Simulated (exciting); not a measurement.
# SnS: the S L₂,₃ edge from the Bethe–Salpeter equation, part 3 of 3

Aim: the S L₂,₃ absorption edge of SnS with the electron–hole interaction treated explicitly, and what each term of the kernel does.

exciting sodium; X-ray absorption, core-level Bethe-Salpeter equation, exchange and statically screened direct term, Tamm-Dancoff, all-electron LAPW+lo LDA.

So far. Step 5 (Independent particles): Maxima (height): 11.1 eV (0.81), 14.5 eV (0.88), 15.6 eV (0.89), 16.9 eV (0.88) and 18.1 eV (0.88); 1 lower ones aren't listed. Against the singlet run the r.m.s. difference is 21 %. The highest maximum lies at 15.6 eV (0.89), against 10.5 eV (1.00). Step 6 (Exchange alone): Maxima (height): 3.1 eV (0.16), 11.2 eV (0.76), 15.7 eV (0.87), 17.0 eV (0.88) and 18.2 eV (0.89). Against the independent-particle run the r.m.s. difference is 5 %.

### 7. Direct term alone

Level of this step: X-ray absorption, core-level Bethe-Salpeter equation, statically screened direct term alone, Tamm-Dancoff, all-electron LAPW+lo LDA (exciting).

File input.xml:

```
<input>
  <title>SnS</title>
  <structure speciespath="." autormt="false" epslat="1.0e-5">
    <crystal>
      <basevect>0.0000000000 5.4802057604 5.4802057604</basevect>
      <basevect>5.4802057604 0.0000000000 5.4802057604</basevect>
      <basevect>5.4802057604 5.4802057604 0.0000000000</basevect>
    </crystal>
    <species speciesfile="Sn.xml" rmt="2.300">
      <atom coord="0.5000000000 0.5000000000 0.5000000000"/>
    </species>
    <species speciesfile="S.xml" rmt="2.300">
      <atom coord="0.0000000000 0.0000000000 0.0000000000"/>
    </species>
  </structure>
  <groundstate do="skip" xctype="LDA_PW" ngridk="4 4 4" rgkmax="7" gmaxvr="14" nempty="8" swidth="0.001" maxscl="100" epsengy="1e-5"/>
  <xs xstype="BSE" ngridk="4 4 4" ngridq="4 4 4" vkloff="0.097 0.273 0.493" rgkmax="7" nempty="23" gqmax="3" lmaxapwwf="5" lmaxemat="3" broad="0.01654" tevout="true">
    <energywindow intv="5.100 6.763" points="452"/>
    <screening screentype="full" nempty="41"/>
    <BSE xas="true" xasspecies="2" xasatom="1" xasedge="L23" bsetype="triplet" nstlxas="1 19"/>
    <qpointset>
      <qpoint>0 0 0</qpoint>
    </qpointset>
    <plan>
      <doonly task="bse"/>
    </plan>
  </xs>
</input>
```

Started as:

```sh
> OMP_NUM_THREADS=2 exciting
```

Numbers of over 12 decimals in the logs are rounded to 6 here.

The log of the run:

```text
| EXCITING SODIUM started for task bse ( 445)                                  =
Info(bselauncher): Init time:    0.725899
Info(bselauncher): Setting up and diagonalizing BSE Hamiltonian.
Info(bselauncher): Using momentum transfer vectors from list :   1 to  1
Info(bselauncher): Distributing qmt-points over   1 processes.
Info(bselauncher): BSE type: triplet
Info(bselauncher): Momentum transfer list index: iqmt=  1
Info(bselauncher): Momentum transfer: vqmtl=   0.000   0.000   0.000
Info(bse): Inspecting occupations...
[...]
Info(setup_bse_block): Setting up RR part of hamiltonian
Info(setup_bse_block): Triplet spin state
Info(bse): Diagonalizing RR Hamiltonian (TDA)
Info(bse): Invoking Lapack routine ZHEEVR
      7296 eigen solutions found in the interval:
         i1=       1 i2=    7296
Info(bse): Writing excition energies and oscillator strengths to text file.
Info(makespectrum_dist): Making spectrum using formula for coupling with time reversed AR basis.
Info(makespectrum_dist): Using formalism for vanishing momentum transfer.
Info(writederived): Writing quantities derived from the macroscopic dielectric function.
Info(bselauncher): Spectrum finished for iqmt=  1
Info(bselauncher): All done for BSE type triplet
```

It took 6.1 min on 2 threads of AMD EPYC 9R14 (Zen 4), shared host.

Maxima (height): 2.9 eV (0.22), 10.4 eV (1.05) and 14.1 eV (0.93). Against the singlet run the r.m.s. difference is 5 %. The highest maximum lies at 10.4 eV (1.05), against 10.5 eV (1.00).

### 8. Broadening

Changed against the first singlet run: half width (eV) from 0.45 to 0.11.

Edit input.xml of step 7 so:

```diff
@@ -16,6 +16,6 @@
   <groundstate do="skip" xctype="LDA_PW" ngridk="4 4 4" rgkmax="7" gmaxvr="14" nempty="8" swidth="0.001" maxscl="100" epsengy="1e-5"/>
-  <xs xstype="BSE" ngridk="4 4 4" ngridq="4 4 4" vkloff="0.097 0.273 0.493" rgkmax="7" nempty="23" gqmax="3" lmaxapwwf="5" lmaxemat="3" broad="0.01654" tevout="true">
-    <energywindow intv="5.100 6.763" points="452"/>
+  <xs xstype="BSE" ngridk="4 4 4" ngridq="4 4 4" vkloff="0.097 0.273 0.493" rgkmax="7" nempty="23" gqmax="3" lmaxapwwf="5" lmaxemat="3" broad="0.00404" tevout="true">
+    <energywindow intv="5.100 6.763" points="1234"/>
     <screening screentype="full" nempty="41"/>
-    <BSE xas="true" xasspecies="2" xasatom="1" xasedge="L23" bsetype="triplet" nstlxas="1 19"/>
+    <BSE xas="true" xasspecies="2" xasatom="1" xasedge="L23" bsetype="singlet" nstlxas="1 19"/>
     <qpointset>
```

Started as:

```sh
> OMP_NUM_THREADS=2 exciting
```

The log of the run:

```text
| EXCITING SODIUM started for task bse ( 445)                                  =
Info(bselauncher): Init time:    0.727211
Info(bselauncher): Setting up and diagonalizing BSE Hamiltonian.
Info(bselauncher): Using momentum transfer vectors from list :   1 to  1
Info(bselauncher): Distributing qmt-points over   1 processes.
Info(bselauncher): BSE type: singlet
Info(bselauncher): Momentum transfer list index: iqmt=  1
Info(bselauncher): Momentum transfer: vqmtl=   0.000   0.000   0.000
Info(bse): Inspecting occupations...
[...]
Info(setup_bse_block): Setting up RR part of hamiltonian
Info(setup_bse_block): Singlet spin state
Info(bse): Diagonalizing RR Hamiltonian (TDA)
Info(bse): Invoking Lapack routine ZHEEVR
      7296 eigen solutions found in the interval:
         i1=       1 i2=    7296
Info(bse): Writing excition energies and oscillator strengths to text file.
Info(makespectrum_dist): Making spectrum using formula for coupling with time reversed AR basis.
Info(makespectrum_dist): Using formalism for vanishing momentum transfer.
Info(writederived): Writing quantities derived from the macroscopic dielectric function.
Info(bselauncher): Spectrum finished for iqmt=  1
Info(bselauncher): All done for BSE type singlet
```

Elapsed: 6.7 min, on 2 threads.

Against the singlet run the r.m.s. difference is 11 %. The highest maximum lies at 10.4 eV (1.23), against 10.5 eV (1.00). Only the width of each line changes; the area stays. A table step wider than the lines misses their tops.

| E (eV) | first run | this run |
| --- | --- | --- |
| -2.0 | 0.02 | 0.01 |
| -1.0 | 0.04 | 0.01 |
| 0.0 | 0.14 | 0.14 |
| 1.0 | 0.18 | 0.22 |
| 2.0 | 0.19 | 0.17 |
| 3.0 | 0.21 | 0.25 |
| 4.0 | 0.17 | 0.15 |
| 5.0 | 0.17 | 0.13 |
| 6.0 | 0.24 | 0.22 |
| 7.0 | 0.32 | 0.23 |
| 8.0 | 0.50 | 0.49 |
| 9.0 | 0.73 | 0.75 |
| 10.0 | 0.94 | 1.11 |
| 11.0 | 0.96 | 1.03 |
| 12.0 | 0.79 | 0.77 |
| 13.0 | 0.78 | 0.87 |
| 14.0 | 0.92 | 1.17 |
| 15.0 | 0.86 | 0.84 |
| 16.0 | 0.82 | 0.80 |
| 17.0 | 0.80 | 0.84 |
| 18.0 | 0.78 | 0.96 |

### 9. From independent particles to the full kernel

| level | curve passes 0.15 (eV) | highest maximum (eV) | its height |
| --- | --- | --- | --- |
| IP | 2.0 | 15.6 | 0.89 |
| RPA | 2.3 | 18.2 | 0.89 |
| direct only | 0.1 | 10.4 | 1.05 |
| singlet | 0.3 | 10.5 | 1.00 |

| E (eV) | IP | RPA | direct only | singlet |
| --- | --- | --- | --- | --- |
| -2.0 | 0.01 | 0.01 | 0.02 | 0.02 |
| -1.0 | 0.02 | 0.02 | 0.04 | 0.04 |
| 0.0 | 0.06 | 0.06 | 0.15 | 0.14 |
| 1.0 | 0.13 | 0.13 | 0.19 | 0.18 |
| 2.0 | 0.15 | 0.15 | 0.20 | 0.19 |
| 3.0 | 0.17 | 0.16 | 0.22 | 0.21 |
| 4.0 | 0.13 | 0.13 | 0.18 | 0.17 |
| 5.0 | 0.12 | 0.12 | 0.19 | 0.17 |
| 6.0 | 0.16 | 0.14 | 0.26 | 0.24 |
| 7.0 | 0.20 | 0.19 | 0.35 | 0.32 |
| 8.0 | 0.30 | 0.27 | 0.55 | 0.50 |
| 9.0 | 0.45 | 0.41 | 0.81 | 0.73 |
| 10.0 | 0.63 | 0.57 | 1.01 | 0.94 |
| 11.0 | 0.81 | 0.75 | 0.99 | 0.96 |
| 12.0 | 0.72 | 0.69 | 0.80 | 0.79 |
| 13.0 | 0.67 | 0.64 | 0.80 | 0.78 |
| 14.0 | 0.80 | 0.76 | 0.92 | 0.92 |
| 15.0 | 0.87 | 0.84 | 0.84 | 0.86 |
| 16.0 | 0.87 | 0.86 | 0.79 | 0.82 |
| 17.0 | 0.88 | 0.88 | 0.77 | 0.80 |
| 18.0 | 0.87 | 0.88 | 0.74 | 0.78 |

### 10. What came out

```yaml
absorber_and_edge: S L₂,₃, atom 2
surroundings: 6 Sn at 2.90 Å (octahedral, site symmetry m-3m)
first_bright_state: -0.17 eV from the Kohn–Sham onset, on this mesh
highest_maximum: 10.5 eV
cost_of_the_bse_run: 27 min on 2 MPI ranks of AMD EPYC 9R14 (Zen 4), shared host; the last task ran on as many threads
```

What this shows: Is a core exciton bound? Undecided on this mesh: the first bright state (over 5 % of the brightest) lies at -0.17 eV from the Kohn–Sham onset. Changing the half width (eV) from 0.45 to 0.11 alters the spectrum by 11 % r.m.s. Exchange alone changes the independent-particle spectrum by 5 % r.m.s. Leaving exchange out of the full kernel changes the spectrum by 5 % r.m.s. A mesh of 64 points doesn't converge binding energies, and fine structure above the first lines is partly noise of the mesh. Exchange and the short-range direct term aren't converged in the kernel cutoff. The zero comes from the shifted mesh, which comes near the band minimum without meeting it. The conduction states carry no spin here, so the exchange coupling to the spinor core hole is only partly held. The Kohn–Sham onset, 151 eV, is no photon energy (tabulated edge of the element: 162.5 eV): the scale needs a rigid shift. Bands and screening come from semilocal DFT, whose small gap overscreens. Vibrations and energy-dependent lifetimes are left out. The structure is a published determination, not relaxed.

[Banner, clock and machine lines of the logs are left out without a mark of their own.]

[Logs are printed without paths, hosts, clocks, repeated set-up lines and the standing remarks that a program may print on its own settings, such as how far it seeks lower states.]

[Hosts, paths, dates, database ids (printed as entryN), source tags and the programs' standing remarks are cut or masked in the printed files.]
